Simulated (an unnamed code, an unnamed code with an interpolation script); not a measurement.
**CsPbF3 (R3c): what limits a Wannier interpolation of GW**

Aim: vary the Wannier model and the GW settings for CsPbF3 (R3c) and see what the interpolated bands lose.

Program: the unnamed code. Level of theory: maximally localised Wannier functions, LDA, plane waves, PAW; PAW set soft_1. Results are calculated unless marked as measured.

## 1. The starting structure

The structure is trigonal, space group R3c (No. 161). Conventional cell: a = 6.850 Å, b = 6.850 Å, c = 16.120 Å, α = 90.00°, β = 90.00°, γ = 120.00°. Nearest to Cs lie 12 F at 3.10 to 3.76 Å. Nearest to Pb lie 6 F at 2.33 to 2.51 Å. Nearest to F lie 2 Pb at 2.33 to 2.51 Å and 4 Cs at 3.10 to 3.76 Å. Farther neighbours and most contacts between anions are not listed.

The cell and positions come from the Crystallography Open Database and are kept as given unless a step says otherwise. Spin-orbit coupling is left out unless a step names it.

## 2. Wannier model on 8×8×8

Contents of input.yaml:

```yaml
crystal:
  lattice:
    - [3.424965, 1.9774044647, 5.3735]
    - [-3.424965, 1.9774044647, 5.3735]
    - [0.0, -3.9548089294, 5.3735]
  atoms:
    - { symbol: Cs, position: [0.2428, 0.2428, 0.2428] }
    - { symbol: Cs, position: [0.7428, 0.7428, 0.7428] }
    - { symbol: Pb, position: [0.9924, 0.9924, 0.9924] }
    - { symbol: Pb, position: [0.4924, 0.4924, 0.4924] }
    - { symbol: F, position: [0.7819, 0.6854, 0.2827] }
    - { symbol: F, position: [0.2827, 0.7819, 0.6854] }
    - { symbol: F, position: [0.6854, 0.2827, 0.7819] }
    - { symbol: F, position: [0.7827, 0.1854, 0.2819] }
    - { symbol: F, position: [0.1854, 0.2819, 0.7827] }
    - { symbol: F, position: [0.2819, 0.7827, 0.1854] }
kpoints:
  mp_grid: { grid: [4, 4, 4] }
hamiltonian:
  xc: lda
  pseudopotentials: { kind: paw, paw: { folder: soft_1 }, xc_functional: pbe }
scf:
  occupations: { method: fixed }
  n_extra_bands: 116
output:
  wannier:
    kmesh: [8, 8, 8]
    projections:
      - { species: F, l: p, shell: 2 }
      - { species: Pb, l: s, shell: 6 }
      - { species: Pb, l: p, shell: 6 }
    minimise: true
    write_hr: true
    seedname: w
    conv_tol: 1.0e-06
    max_iter: 20000
    stability_check: false
    disentanglement:
      window: [-0.02, 13.19]
      frozen_window: [-0.02, 10.19]
      conv_tol: 1.0e-08
```

Launch:

```console
> dft run input.yaml --threads 2 --pin off --max-ram 92160MiB --backend cuda --events-out ev --progress --plain --runs-dir out --devices 1 --max-vram 13GiB
```

Numbers of over 12 decimals in the logs are rounded to 6 here.

What it wrote:

```text
scf.n_extra_bands = 116 over 44 filled bands (N_el = 88.0): the run solves 160 bands
GPUs: using 1 of 1 available (devices: 1).
Engine: dft, x86_64-unknown-linux-gnu
Pseudopotentials: kind: paw
Pseudopotential: Cs, paw, valence charge 9, recommended cutoff 420 eV (normal), soft_1/Cs.paw
Pseudopotential: Pb, paw, valence charge 14, recommended cutoff 420 eV (normal), soft_1/Pb.paw
Pseudopotential: F, paw, valence charge 7, recommended cutoff 420 eV (normal), soft_1/F.paw
Functional definition: SPW92
  exchange = slater_x
  correlation = pw_c
device memory: the entry about to start is reckoned to put 3.9 GiB on a device that reports 44.7 GiB free (of which the cap on the GPU budget leaves the run 13.0 GiB)
GPU FFT provider: cuFFT
GPU libraries: cuBLAS 13.8.2, cuFFT 12.4.0, cuSOLVER 12.3.4
Crystal: 10 atoms, lattice volume = 218.353 Å³
Basis set: ecut = 420 eV, 4259 PW (Γ)
Bands: 160, of which v1, the nominal top of the filled ones, is band 44 counted from 1 (43 counted from 0)
Symmetry: 6 space group operations
Space group: R3c (ITA 161), of the structure as read, at distance tolerance 6.0e-5 Å
k-points: 13 of 64 (time reversal used)
Non-local potential: Cs, projectors of the file, l = 0: 3, l = 1: 2, l = 2: 2, l = 3: 2
Non-local potential: Pb, projectors of the file, l = 0: 2, l = 1: 2, l = 2: 2, l = 3: 1
Non-local potential: F, projectors of the file, l = 0: 2, l = 1: 2, l = 2: 1
PAW form: soft (Blöchl's): semilocal exchange-correlation on the pseudo side does not see the compensation charge
PAW frozen core: Cs, regenerated for the run's functional, and the local potential with it (the file was generated under x = pbe(κ = 0.804, μ = 0.219515), c = pbe(β = 0.066725))
PAW frozen core: Pb, regenerated for the run's functional, and the local potential with it (the file was generated under x = pbe(κ = 0.804, μ = 0.219515), c = pbe(β = 0.066725))
PAW frozen core: F, regenerated for the run's functional, and the local potential with it (the file was generated under x = pbe(κ = 0.804, μ = 0.219515), c = pbe(β = 0.066725))
PAW one-centre angular grid: Cs, 194 points (default); XC on 64 Gauss nodes
PAW one-centre angular grid: Pb, 590 points (default); XC on 64 Gauss nodes
PAW one-centre angular grid: F, 110 points (default); XC on 64 Gauss nodes
Initial density: superposition of atomic densities (chi_scale 0.1, normalization cell, long waves kept (reshape's long-wave potential 0.00 eV rms))
Initial wavefunctions: pseudopotential atomic-orbital guess
GPU buffer pool allocated for 91125 grid points (all kernels)
GPU transforms: local potential and band sums: pruned to the plane-wave sphere, on 45×45×45
Functional: x = slater, c = lda
[...]
SCF iter   3: F=—  HF=-38989.020409 eV  |F-HF|=—  |Δ(HF+E_count)|=    2.49e0  Δρ=1.39e-2  dr2=5.35e-1  ethr=3.10e-3  ⟨swp⟩=2.0  Hψ=3037  notcnv=0  defer=1435
SCF iter   4: F=—  HF=-38988.911333 eV  |F-HF|=—  |Δ(HF+E_count)|=   1.09e-1  Δρ=5.29e-3  dr2=5.39e-2  ethr=6.08e-4  ⟨swp⟩=2.0  Hψ=2431  notcnv=0  defer=1472
SCF iter   5: F=—  HF=-38988.899450 eV  |F-HF|=—  |Δ(HF+E_count)|=   1.19e-2  Δρ=8.49e-4  dr2=1.07e-3  ethr=6.13e-5  ⟨swp⟩=2.0  Hψ=916  notcnv=0  defer=1478
SCF iter   6: F=—  HF=-38988.899192 eV  |F-HF|=—  |Δ(HF+E_count)|=   2.58e-4  Δρ=1.56e-4  dr2=5.10e-5  ethr=1.22e-6  ⟨swp⟩=2.5  Hψ=2971  notcnv=0  defer=1478
SCF iter   7: F=—  HF=-38988.899545 eV  |F-HF|=—  |Δ(HF+E_count)|=   3.52e-4  Δρ=4.11e-5  dr2=4.91e-6  ethr=5.80e-8  ⟨swp⟩=2.0  Hψ=1121  notcnv=0  defer=1435
SCF iter   8: F=—  HF=-38988.899544 eV  |F-HF|=—  |Δ(HF+E_count)|=   8.43e-7  Δρ=1.33e-5  dr2=3.96e-7  ethr=5.58e-9  ⟨swp⟩=2.0  Hψ=1121  notcnv=0  defer=1435
SCF iter   9: F=-38988.899544 eV  HF=-38988.899544 eV  |F-HF|=1.67e-9  |Δ(HF+E_count)|=   8.73e-8  Δρ=1.25e-6  dr2=2.93e-9  ethr=1.14e-10  ⟨swp⟩=17.5  Hψ=21232  notcnv=0
SCF 1 converged in 9 iterations: F = -38988.899544 eV  dr2 = 2.93e-9
[...]
device memory: the entry about to start is reckoned to put 4.4 GiB (of the 4.6 GiB reckoned in all, the device holds 0.2 GiB already) on a device that reports 41.1 GiB free (of which the cap on the GPU budget leaves the run 12.9 GiB)
NSCF: frozen V_eff on 13 k-points
[...]
device memory: the entry about to start is reckoned to put 3.8 GiB on a device that reports 41.2 GiB free (of which the cap on the GPU budget leaves the run 13.0 GiB)
NSCF: frozen V_eff on 67 k-points
the Wannier pass solved 67 of the 512 points of its mesh, and has the states at the others by symmetry: states obtained by the crystal's operations at points that were solved too leave a residual of 3.66e-13 eV (read by the count's bands and the next), within 5.56e-6 eV
SCF converged after 9 iterations
Free energy (F): -38988.899544 eV
Harris-Foulkes:  -38988.899544 eV  (|F-HF|=1.67e-9)
Internal energy: -38988.899544 eV  (E = F + TS)
E sigma→0 (E₀):  -38988.899544 eV
Fermi energy:    4.850374 eV
--- Per-component energies (eV) ---
  E_band       = -446.558845
  E_kinetic    = 2048.044857
  E_local      = -7049.058496  (includes V_loc(G=0)·N_el)
  E_nonlocal   = 1204.394399
  E_hartree    = 2741.365534
  E_xc         = -1219.968788
  E_vxc        = -1142.306345  (∫ρ·V_xc dr)
  E_paw        = -31113.674718  (= ΣΔE_a)
  E_vpaw       = -990.369783  (= ΣTr[D̂ρ^β])
  E_aug_tail   = 0.004174  (compensation charges beyond the density's cutoff)
  E_ewald      = -5601.071887
  E_core_change = 1.065382  (= ΣΔE_core)
  E_smearing   = -0.000000  (= −TS)
  E_closure    = -0.000000  (closes the sum)
  Σ components = -38988.899544   (vs F -38988.899544, Δ=0.00e0)
--- Band table (eV; the first three rows and the last of 13) ---
  k-point 0: bands = [... 40 lower, 1.9969, 1.9969, 2.1792, 4.8504, 8.1045, 8.1045, 8.2226, 9.8984, ... 112 higher]
  k-point 1: bands = [... 40 lower, 1.9792, 1.9864, 2.3896, 4.3552, 8.3785, 8.5485, 9.0097, 9.8319, ... 112 higher]
  k-point 2: bands = [... 40 lower, 1.9875, 1.9875, 3.2569, 3.2569, 9.2947, 9.2947, 9.5139, 9.5139, ... 112 higher]
  k-point 12: bands = [... 40 lower, 1.9031, 1.9031, 3.2479, 3.2479, 9.5896, 9.5896, 9.5936, 9.5936, ... 112 higher]
```

Wall time 34 s (1 × NVIDIA H100 80GB HBM3 (shared by 6 runs) with 2 threads of AMD EPYC 7R13 (Zen 3), shared host); peak memory 2.6 GiB.

In the SCF lines HF is the Harris–Foulkes energy and dr2 the Hartree energy of the density residual, in eV; the loop may stop once dr2 is under the threshold and the program's other checks hold. Hψ counts applications of the Hamiltonian.

The run ended with an error after its SCF cycle had converged; no result of it is taken.

## 3. Wannier model on 8×8×8

input.yaml: that of step 2 with these lines changed.

```diff
@@ -28,2 +28,3 @@
     projections:
+      - { species: Cs, l: s, shell: 6 }
       - { species: F, l: p, shell: 2 }
@@ -38,3 +39,3 @@
     disentanglement:
-      window: [-0.02, 13.19]
+      window: [-0.02, 17.92]
       frozen_window: [-0.02, 10.19]
```

What it wrote:

```text
scf.n_extra_bands = 116 over 44 filled bands (N_el = 88.0): the run solves 160 bands
GPUs: using 1 of 1 available (devices: 1).
Engine: dft, x86_64-unknown-linux-gnu
Pseudopotentials: kind: paw
Pseudopotential: Cs, paw, valence charge 9, recommended cutoff 420 eV (normal), soft_1/Cs.paw
Pseudopotential: Pb, paw, valence charge 14, recommended cutoff 420 eV (normal), soft_1/Pb.paw
Pseudopotential: F, paw, valence charge 7, recommended cutoff 420 eV (normal), soft_1/F.paw
Functional definition: SPW92
  exchange = slater_x
  correlation = pw_c
device memory: the entry about to start is reckoned to put 3.9 GiB on a device that reports 41.4 GiB free (of which the cap on the GPU budget leaves the run 13.0 GiB)
GPU FFT provider: cuFFT
GPU libraries: cuBLAS 13.8.2, cuFFT 12.4.0, cuSOLVER 12.3.4
Crystal: 10 atoms, lattice volume = 218.353 Å³
Basis set: ecut = 420 eV, 4259 PW (Γ)
Bands: 160, of which v1, the nominal top of the filled ones, is band 44 counted from 1 (43 counted from 0)
Symmetry: 6 space group operations
Space group: R3c (ITA 161), of the structure as read, at distance tolerance 6.0e-5 Å
k-points: 13 of 64 (time reversal used)
Non-local potential: Cs, projectors of the file, l = 0: 3, l = 1: 2, l = 2: 2, l = 3: 2
Non-local potential: Pb, projectors of the file, l = 0: 2, l = 1: 2, l = 2: 2, l = 3: 1
Non-local potential: F, projectors of the file, l = 0: 2, l = 1: 2, l = 2: 1
PAW form: soft (Blöchl's): semilocal exchange-correlation on the pseudo side does not see the compensation charge
[...]
Wannier search: line search 200 of at most 20000: gauge-dependent spread (as the search counts it) 67.2681881 Å², largest recent change 2.6e-2 Å² against conv_tol 1.0e-6 Å², 0 stops escaped
Wannier search: line search 300 of at most 20000: gauge-dependent spread (as the search counts it) 66.2063632 Å², largest recent change 5.9e-3 Å² against conv_tol 1.0e-6 Å², 0 stops escaped
Wannier search: line search 400 of at most 20000: gauge-dependent spread (as the search counts it) 65.6877704 Å², largest recent change 4.7e-3 Å² against conv_tol 1.0e-6 Å², 0 stops escaped
Wannier search: line search 500 of at most 20000: gauge-dependent spread (as the search counts it) 64.5677918 Å², largest recent change 1.9e-2 Å² against conv_tol 1.0e-6 Å², 0 stops escaped
Wannier search: line search 600 of at most 20000: gauge-dependent spread (as the search counts it) 63.6574467 Å², largest recent change 2.3e-2 Å² against conv_tol 1.0e-6 Å², 0 stops escaped
Wannier search: line search 700 of at most 20000: gauge-dependent spread (as the search counts it) 4.3658077 Å², largest recent change 5.4e-4 Å² against conv_tol 1.0e-6 Å², 0 stops escaped
[...]
Wannier search: line search 8900 of at most 20000: gauge-dependent spread (as the search counts it) 4.1756651 Å², largest recent change 1.9e-6 Å² against conv_tol 1.0e-6 Å², 0 stops escaped
Wannier search: line search 9000 of at most 20000: gauge-dependent spread (as the search counts it) 4.1755296 Å², largest recent change 1.8e-6 Å² against conv_tol 1.0e-6 Å², 0 stops escaped
Wannier search: line search 9100 of at most 20000: gauge-dependent spread (as the search counts it) 4.1753983 Å², largest recent change 1.4e-6 Å² against conv_tol 1.0e-6 Å², 0 stops escaped
Wannier search: line search 9200 of at most 20000: gauge-dependent spread (as the search counts it) 4.1752697 Å², largest recent change 1.7e-6 Å² against conv_tol 1.0e-6 Å², 0 stops escaped
[key lines of the parts left out:]
SCF converged after 9 iterations
Free energy (F): -38988.899544 eV
Fermi energy:    4.850374 eV
```

Wall time 5.3 min (1 × NVIDIA H100 80GB HBM3 (shared by 6 runs) with 2 threads); peak memory 2.8 GiB.

The run stopped after its SCF cycle had converged; no result of it is taken.

## 4. Wannier model on 8×8×8

Localised functions give a small Hamiltonian that interpolates between mesh points at no cost.

input.yaml: that of step 3 with these lines changed.

```diff
@@ -28,3 +28,3 @@
     projections:
-      - { species: Cs, l: s, shell: 6 }
+      - { species: Cs, l: p, shell: 5 }
       - { species: F, l: p, shell: 2 }
@@ -39,4 +39,4 @@
     disentanglement:
-      window: [-0.02, 17.92]
-      frozen_window: [-0.02, 10.19]
+      window: [-3.8, 12.59]
+      frozen_window: [-3.8, 9.59]
       conv_tol: 1.0e-08
```

What it wrote:

```text
[...]
GPUs: using 1 of 1 available (devices: 1).
[...]
GPU FFT provider: cuFFT
GPU libraries: cuBLAS 13.8.2, cuFFT 12.4.0, cuSOLVER 12.3.4
Crystal: 10 atoms, lattice volume = 218.353 Å³
Basis set: ecut = 420 eV, 4259 PW (Γ)
Bands: 160, of which v1, the nominal top of the filled ones, is band 44 counted from 1 (43 counted from 0)
Symmetry: 6 space group operations
[...]
k-points: 13 of 64 (time reversal used)
[...]
GPU buffer pool allocated for 91125 grid points (all kernels)
[...]
SCF iter   1: F=—  HF=-38997.210365 eV  |F-HF|=—  |Δ(HF+E_count)|=         —  Δρ=1.31e-1  dr2=3.18e1  ethr=3.10e-3  ⟨swp⟩=4.5  Hψ=7270  notcnv=0  defer=1471
[...]
SCF iter   9: F=-38988.899544 eV  HF=-38988.899544 eV  |F-HF|=1.67e-9  |Δ(HF+E_count)|=   8.73e-8  Δρ=1.25e-6  dr2=2.93e-9  ethr=1.14e-10  ⟨swp⟩=17.5  Hψ=21232  notcnv=0
SCF 1 converged in 9 iterations: F = -38988.899544 eV  dr2 = 2.93e-9
[...]
NSCF: frozen V_eff on 13 k-points
[...]
SCF converged after 9 iterations
Free energy (F): -38988.899544 eV
[...]
Internal energy: -38988.899544 eV  (E = F + TS)
E sigma→0 (E₀):  -38988.899544 eV
Fermi energy:    4.850374 eV
[...]
--- Band table (eV; the first three rows and the last of 13) ---
  k-point 0: bands = [... 40 lower, 1.9969, 1.9969, 2.1792, 4.8504, 8.1045, 8.1045, 8.2226, 9.8984, ... 112 higher]
  k-point 1: bands = [... 40 lower, 1.9792, 1.9864, 2.3896, 4.3552, 8.3785, 8.5485, 9.0097, 9.8319, ... 112 higher]
  k-point 2: bands = [... 40 lower, 1.9875, 1.9875, 3.2569, 3.2569, 9.2947, 9.2947, 9.5139, 9.5139, ... 112 higher]
  k-point 12: bands = [... 40 lower, 1.9031, 1.9031, 3.2479, 3.2479, 9.5896, 9.5896, 9.5936, 9.5936, ... 112 higher]
[...]
```

Run time: 59 s. Hardware: 1 × NVIDIA H100 80GB HBM3 (shared by 6 runs) with 2 threads; peak memory 2.6 GiB.

Numbers from this step:

| Item | Value |
| --- | --- |
| gauge-invariant spread | 48.67 Å² |
| diagonal spread | 0.03783 Å² |
| off-diagonal spread | 3.589 Å² |
| total spread | 52.30 Å² |
| least projectability | 0.5060 |
| localisation steps | 716 |
| disentanglement steps | 178 |
| r.m.s. interpolation error | 6.77e-4 eV |
| r.m.s. error near the gap | 0.001769 eV |

Near the gap the model misses directly solved bands by 1.8 meV r.m.s. and by 22 meV at most in the window tested. This tests the starting bands, not the corrections carried with them.

Frozen up to 4.74 eV; above it the model need not follow the bands. The electronic bands at the labelled points (eV, zero at the valence-band top):

```
     point  band 41  band 42  band 43  band 44  band 45  band 46  band 47  band 48
         Γ    -2.85    -2.85    -2.67     0.00     3.25     3.25     3.37     5.44
   halfway    -2.90    -2.90    -2.49    -0.51     3.73     3.73     4.04     4.89
         T    -2.95    -2.95    -1.60    -1.60     4.74     4.74     4.75     4.75
   halfway    -2.91    -2.91    -1.42    -1.42     4.08     4.08     4.86     4.86
        H2    -2.87    -2.87    -1.23    -1.23     3.78     3.78     4.97     4.97
jump to H0    -2.87    -2.87    -1.23    -1.23     3.78     3.78     4.97     4.97
   halfway    -2.87    -2.87    -1.40    -1.40     4.02     4.02     4.79     4.79
         L    -2.86    -2.86    -1.59    -1.59     4.44     4.44     4.66     4.66
   halfway    -2.87    -2.86    -2.46    -0.50     3.53     3.70     4.16     5.10
         Γ    -2.85    -2.85    -2.67     0.00     3.25     3.25     3.37     5.44
   halfway    -2.89    -2.85    -2.30    -0.63     3.56     3.88     4.54     4.84
        S0    -2.91    -2.82    -1.41    -1.06     3.61     4.14     4.46     5.23
jump to S2    -2.91    -2.82    -1.41    -1.06     3.61     4.14     4.46     5.23
   halfway    -2.92    -2.80    -1.52    -0.77     3.51     4.08     4.26     5.51
         F    -2.92    -2.79    -1.56    -0.67     3.47     4.10     4.16     5.62
   halfway    -2.91    -2.84    -2.34    -0.43     3.61     3.63     4.36     4.48
         Γ    -2.85    -2.85    -2.67     0.00     3.25     3.25     3.37     5.44
```

The same for Kohn-Sham, solved directly:

```
point  band 41  band 42  band 43  band 44  band 45  band 46  band 47  band 48
    Γ    -2.85    -2.85    -2.67     0.00     3.25     3.25     3.37     5.05
    T    -2.95    -2.95    -1.60    -1.60     4.74     4.74     4.74     4.74
   H2    -2.87    -2.87    -1.23    -1.23     3.78     3.78     4.97     4.97
   H0    -2.87    -2.87    -1.23    -1.23     3.78     3.78     4.97     4.97
    L    -2.86    -2.86    -1.59    -1.59     4.44     4.44     4.66     4.66
    Γ    -2.85    -2.85    -2.67     0.00     3.25     3.25     3.37     5.05
   S0    -2.92    -2.82    -1.41    -1.06     3.61     4.14     4.46     5.23
   S2    -2.92    -2.82    -1.41    -1.06     3.61     4.14     4.46     5.23
    F    -2.92    -2.79    -1.56    -0.67     3.47     4.10     4.16     5.62
    Γ    -2.85    -2.85    -2.67     0.00     3.25     3.25     3.37     5.05
```

[end of part 1 of 2]

[Paths, hosts, dates, memory and timing lines, banners, echoed tables and standing remarks are left out of the program output.]

[Logs are printed without paths, hosts, clocks, repeated set-up lines and the standing remarks that a program may print on its own settings, such as how far it seeks lower states.]

[Runs of the session that timed out or met a known fault of the program may be left out.]

[Hosts, paths, dates, database ids (printed as entryN), source tags and the programs' standing remarks are cut or masked in the printed files.]
